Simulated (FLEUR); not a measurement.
# Fixed-spin-moment curve of GaFe3 with FLEUR

Aim: the energy of GaFe3 as a function of its total spin moment.

Method: PBE; all-electron FLAPW, Dirac cores, scalar-relativistic bands, in FLEUR MaX-R8.1.

Most raw output is cut from this account.

## (1) The structure

The structure is cubic, space group Pm-3m (No. 221). The conventional cell has a = 3.701 Å, b = 3.701 Å, c = 3.701 Å, α = 90.00°, β = 90.00°, γ = 90.00°. Nearest to Ga lie 12 Fe at 2.62 Å. Nearest to Fe lie 4 Ga at 2.62 Å and 8 Fe at 2.62 Å. Farther neighbours are not listed.

Structure file:

```cif
data_structure
_symmetry_space_group_name_H-M 'Pm-3m'
_symmetry_Int_Tables_number 221
_cell_length_a 3.7010
_cell_length_b 3.7010
_cell_length_c 3.7010
_cell_angle_alpha 90.000
_cell_angle_beta 90.000
_cell_angle_gamma 90.000
_cell_volume 50.69
loop_
_atom_site_label
_atom_site_type_symbol
_atom_site_symmetry_multiplicity
_atom_site_Wyckoff_symbol
_atom_site_fract_x
_atom_site_fract_y
_atom_site_fract_z
_atom_site_occupancy
Ga1 Ga 1 a 0.00000 0.00000 0.00000 1
Fe1 Fe 3 c 0.00000 0.50000 0.50000 1
```

## (2) The free run

The free run tells which range of moments is worth scanning.

inpgen writes inp.xml from crystal.txt; cutoffs, mixing, functional, smearing and local orbitals are then set in the file. The k list default-1 (kpts.xml, not shown) is a Γ-centred 8×8×8 mesh; where the ranks do not divide the number of points, some are split in two of half the weight.

Contents of inp.xml:

```
<?xml version="1.0" encoding="UTF-8" standalone="no"?>
<fleurInput fleurInputVersion="0.39">
   <comment>
      GaFe3
   </comment>
   <calculationSetup>
      <cutoffs Kmax="3.6" Gmax="10.8" GmaxXC="10.8" numbands="0"/>
      <scfLoop itmax="90" minDistance="0.00002" maxIterBroyd="15" imix="Anderson" alpha="0.05" precondParam="0.0" spinf="2.0" sdNocoIR="T"/>
      <coreElectrons ctail="T" frcor="F" kcrel="0" coretail_lmax="0"/>
      <xcFunctional name="pbe" relativisticCorrections="F"/>
      <magnetism jspins="2"/>
      <soc l_soc="F" theta="0.0" phi="0.0" spav="F"/>
      <expertModes spex="0" secvar="F"/>
      <geometryOptimization l_f="F" forcealpha="1.0" forcemix="BFGS" epsdisp="0.00001" epsforce="0.00001"/>
      <ldaU l_linMix="F" mixParam="0.05" spinf="1.0"/>
   </calculationSetup>
   <cell>
      <bzIntegration valenceElectrons="61.0" mode="hist" fermiSmearingEnergy="0.00183747">
         <kPointListSelection listName="default-1"/>
         <xi:include xmlns:xi="http://www.w3.org/2001/XInclude" href="kpts.xml"> </xi:include>
      </bzIntegration>
      <xi:include xmlns:xi="http://www.w3.org/2001/XInclude" href="sym.xml"> </xi:include>
      <bulkLattice scale="1.0">
         <bravaisMatrix>
            <row-1>    6.9938763871446001     0.0000000000000000     0.0000000000000000</row-1>
            <row-2>    0.0000000000000000     6.9938763871446001     0.0000000000000000</row-2>
            <row-3>    0.0000000000000000     0.0000000000000000     6.9938763871446001</row-3>
         </bravaisMatrix>
      </bulkLattice>
   </cell>
   <atomSpecies>
      <species name="Gallium (Ga)" element="Ga" atomicNumber="31">
         <mtSphere radius="2.41" gridPoints="797" logIncrement="0.016"/>
         <atomicCutoffs lmax="10" lnonsphr="8"/>
         <electronConfig flipSpins="F">
            <coreConfig>(1s1/2) (2s1/2) (2p1/2) (2p3/2) (3s1/2) (3p1/2) (3p3/2)</coreConfig>
            <valenceConfig>(4s1/2) (3d3/2) (3d5/2) (4p1/2) (4p3/2)</valenceConfig>
            <stateOccupation state="(4p1/2)" spinUp="0.166667" spinDown="0.166667"/>
            <stateOccupation state="(4p3/2)" spinUp="0.333333" spinDown="0.333333"/>
         </electronConfig>
         <energyParameters s="4" p="4" d="3" f="4"/>
      </species>
      <species name="Iron (Fe) 2.800" element="Fe" atomicNumber="26">
         <mtSphere radius="2.41" gridPoints="797" logIncrement="0.015"/>
         <atomicCutoffs lmax="10" lnonsphr="8"/>
         <electronConfig flipSpins="F">
            <coreConfig>(1s1/2) (2s1/2) (2p1/2) (2p3/2)</coreConfig>
            <valenceConfig>(3s1/2) (3p1/2) (3p3/2) (4s1/2) (3d3/2) (3d5/2)</valenceConfig>
            <stateOccupation state="(3d3/2)" spinUp="1.4" spinDown="1.0"/>
            <stateOccupation state="(3d5/2)" spinUp="3.0" spinDown="0.6"/>
         </electronConfig>
         <energyParameters s="4" p="4" d="3" f="4"/>
         <lo type="SCLO" l="0" n="3" eDeriv="0"/>
         <lo type="SCLO" l="1" n="3" eDeriv="0"/>
      </species>
   </atomSpecies>
   <atomGroups>
      <atomGroup species="Gallium (Ga)">
         <relPos label="                   1">.0000000000 .0000000000 .0000000000</relPos>
         <force calculate="T" relaxXYZ="TTT"/>
      </atomGroup>
      <atomGroup species="Iron (Fe) 2.800">
         <relPos label="                   2">.0000000000 1.000/2.000 1.000/2.000</relPos>
         <relPos label="                   3">1.000/2.000 .0000000000 1.000/2.000</relPos>
         <relPos label="                   4">1.000/2.000 1.000/2.000 .0000000000</relPos>
         <force calculate="T" relaxXYZ="TTT"/>
      </atomGroup>
   </atomGroups>
   <output dos="F" band="F" slice="F">
      <bandDOS minEnergy="-.5*Htr" maxEnergy="0.5*Htr" sigma="0.015" storeEVData="T"/>
      <plotting iplot="0" polar="F">
         <plot TwoD="T" vec1="  1.0  0.0  0.0" vec2="  0.0  1.0  0.0" vec3="  0.0  0.0  1.0" zero="  0.0  0.0  0.0" file="plot"/>
      </plotting>
      <moessbauerParams electricFieldGradient="F" isomerShift="F" coreHyperfine="F" valenceHyperfine="F"/>
   </output>
</fleurInput>
```

Contents of crystal.txt:

```
GaFe3
&input film=F cartesian=F /
3.70100000000  0.00000000000  0.00000000000
0.00000000000  3.70100000000  0.00000000000
0.00000000000  0.00000000000  3.70100000000
1.8897261246
1.0 1.0 1.0

4
31 0.00000000000  0.00000000000  0.00000000000
26 0.00000000000  0.50000000000  0.50000000000 : 2.800
26 0.50000000000  0.00000000000  0.50000000000 : 2.800
26 0.50000000000  0.50000000000  0.00000000000 : 2.800

&kpt div1=8 div2=8 div3=8 gamma=T /
```

Launch:

```console
> OMP_NUM_THREADS=1 inpgen -f crystal.txt > inpgen.log  # inp.xml is then edited as shown
> OMP_NUM_THREADS=1 mpirun -n 4 fleur_MPI > fleur.log
```

The job ended after 45 s (4 MPI ranks of Intel Xeon Platinum 8259CL at 2.50GHz (Skylake/Cascade Lake), shared host; peak memory 0.26 GiB; 3 min of CPU time).

Spin moment in the muffin-tin sphere by atom:

```
atom  spin moment in the muffin-tin sphere (μB)
 Ga1                                      -0.15
 Fe2                                       2.44
 Fe3                                       2.44
 Fe4                                       2.44
```

Numbers from this step:

- free energy: -156806.9538 eV
- program's band gap on this mesh (in a metal only a level spacing): 0.06144 eV
- magnetization: 7.029 μB
- final state: ferromagnetic, with opposed induced moments

After 21 cycles the largest moment stands at 2.44 μB.

## (3) No spin polarisation

inp.xml, as its differences from that of step 2:

```diff
@@ -10,3 +10,3 @@
       <xcFunctional name="pbe" relativisticCorrections="F"/>
-      <magnetism jspins="2"/>
+      <magnetism jspins="1"/>
       <soc l_soc="F" theta="0.0" phi="0.0" spav="F"/>
@@ -42,3 +42,3 @@
       </species>
-      <species name="Iron (Fe) 2.800" element="Fe" atomicNumber="26">
+      <species name="Iron (Fe)" element="Fe" atomicNumber="26">
          <mtSphere radius="2.41" gridPoints="797" logIncrement="0.015"/>
@@ -48,4 +48,4 @@
             <valenceConfig>(3s1/2) (3p1/2) (3p3/2) (4s1/2) (3d3/2) (3d5/2)</valenceConfig>
-            <stateOccupation state="(3d3/2)" spinUp="1.4" spinDown="1.0"/>
-            <stateOccupation state="(3d5/2)" spinUp="3.0" spinDown="0.6"/>
+            <stateOccupation state="(3d3/2)" spinUp="1.200000" spinDown="1.200000"/>
+            <stateOccupation state="(3d5/2)" spinUp="1.800000" spinDown="1.800000"/>
          </electronConfig>
@@ -61,3 +61,3 @@
       </atomGroup>
-      <atomGroup species="Iron (Fe) 2.800">
+      <atomGroup species="Iron (Fe)">
          <relPos label="                   2">.0000000000 1.000/2.000 1.000/2.000</relPos>
```

Contents of crystal.txt:

```
GaFe3
&input film=F cartesian=F /
3.70100000000  0.00000000000  0.00000000000
0.00000000000  3.70100000000  0.00000000000
0.00000000000  0.00000000000  3.70100000000
1.8897261246
1.0 1.0 1.0

4
31 0.00000000000  0.00000000000  0.00000000000
26 0.00000000000  0.50000000000  0.50000000000
26 0.50000000000  0.00000000000  0.50000000000
26 0.50000000000  0.50000000000  0.00000000000

&kpt div1=8 div2=8 div3=8 gamma=T /
```

Run time: 31 s. Hardware: 4 MPI ranks; peak memory 0.25 GiB; 2 min of CPU time.

This step gave:

- free energy: -156805.1653 eV
- program's band gap on this mesh (in a metal only a level spacing): 0.001082 eV
- final state: non-magnetic (no spin polarisation)

Its energy lies +1788.4 meV a cell from the free run's.

## (4) Moment fixed at 7.117 μB

Two Fermi energies hold the total moment; the run starts from the free run's density.

inp.xml, as its differences from that of step 3:

```diff
@@ -10,3 +10,3 @@
       <xcFunctional name="pbe" relativisticCorrections="F"/>
-      <magnetism jspins="1"/>
+      <magnetism jspins="2" fixed_moment="7.117"/>
       <soc l_soc="F" theta="0.0" phi="0.0" spav="F"/>
@@ -42,3 +42,3 @@
       </species>
-      <species name="Iron (Fe)" element="Fe" atomicNumber="26">
+      <species name="Iron (Fe) 2.800" element="Fe" atomicNumber="26">
          <mtSphere radius="2.41" gridPoints="797" logIncrement="0.015"/>
@@ -48,4 +48,4 @@
             <valenceConfig>(3s1/2) (3p1/2) (3p3/2) (4s1/2) (3d3/2) (3d5/2)</valenceConfig>
-            <stateOccupation state="(3d3/2)" spinUp="1.200000" spinDown="1.200000"/>
-            <stateOccupation state="(3d5/2)" spinUp="1.800000" spinDown="1.800000"/>
+            <stateOccupation state="(3d3/2)" spinUp="1.4" spinDown="1.0"/>
+            <stateOccupation state="(3d5/2)" spinUp="3.0" spinDown="0.6"/>
          </electronConfig>
@@ -61,3 +61,3 @@
       </atomGroup>
-      <atomGroup species="Iron (Fe)">
+      <atomGroup species="Iron (Fe) 2.800">
          <relPos label="                   2">.0000000000 1.000/2.000 1.000/2.000</relPos>
```

Launch:

```console
> OMP_NUM_THREADS=1 mpirun -n 4 fleur_MPI > fleur.log
```

Run time: 40 s. Hardware: 4 MPI ranks; peak memory 0.28 GiB; 2.6 min of CPU time.

Read from the output:

```yaml
magnetization: 7.117 μB
```

Its energy lies +2.3 meV a cell from the free run's.

## (5) Moment fixed at 5.931 μB

inp.xml, as its differences from that of step 4:

```diff
@@ -10,3 +10,3 @@
       <xcFunctional name="pbe" relativisticCorrections="F"/>
-      <magnetism jspins="2" fixed_moment="7.117"/>
+      <magnetism jspins="2" fixed_moment="5.931"/>
       <soc l_soc="F" theta="0.0" phi="0.0" spav="F"/>
```

Run time: 40 s. Hardware: 4 MPI ranks; peak memory 0.27 GiB; 2.6 min of CPU time.

Numbers from this step:

```yaml
magnetization: 5.931 μB
```

Its energy lies +204.4 meV a cell from the free run's.

## (6) Moment fixed at 8.304 μB

inp.xml, as its differences from that of step 5:

```diff
@@ -10,3 +10,3 @@
       <xcFunctional name="pbe" relativisticCorrections="F"/>
-      <magnetism jspins="2" fixed_moment="5.931"/>
+      <magnetism jspins="2" fixed_moment="8.304"/>
       <soc l_soc="F" theta="0.0" phi="0.0" spav="F"/>
```

Run time: 33 s. Hardware: 4 MPI ranks; peak memory 0.26 GiB.

This step gave:

* magnetization: 8.304 μB

Its energy lies +407.3 meV a cell from the free run's.

## (7) E(M)

The other moments were run in the same way.

Energy over the lowest against total spin moment:

```csv
total spin moment (μB a cell),energy over the lowest (meV a cell)
0.00,1788
1.19,1666
2.37,1345
3.56,953
4.75,560
5.93,204
7.03,0
7.12,2.26
8.30,407
9.49,1237
```

Moment, largest sphere moment against total spin moment:

```
total spin moment (μB a cell)  moment, largest sphere moment (μB)
                         0.00                                   0
                         1.19                               0.437
                         2.37                               0.855
                         3.56                                1.27
                         4.75                                1.67
                         5.93                                2.07
                         7.03                                2.44
                         7.12                                2.46
                         8.30                                2.79
                         9.49                                3.10
```

## (8) What came out

* moment of the free run: 7.03 μB a cell
* moment of the lowest point: 7.03 μB a cell
* energy of the spinless run: 1788 meV a cell over the lowest

**Reading.** The lowest point lies 1788 meV a cell under the spinless run, in free energy at a smearing of 0.05 eV. The point at zero is the spinless run. Opposed orders, which also have no total moment, were not run.

[Logs and program files are shortened in this print: banners, set-up blocks, solver, clock and traceback lines can be left out without a mark of their own.]

[Logs are printed without paths, hosts, clocks, repeated set-up lines and the standing remarks that a program may print on its own settings, such as how far it seeks lower states.]

[Hosts, paths, dates, database ids (printed as entryN), source tags and the programs' standing remarks are cut or masked in the printed files.]

[Where a cell is said to come from a database of computed structures, the database is the Materials Project.]
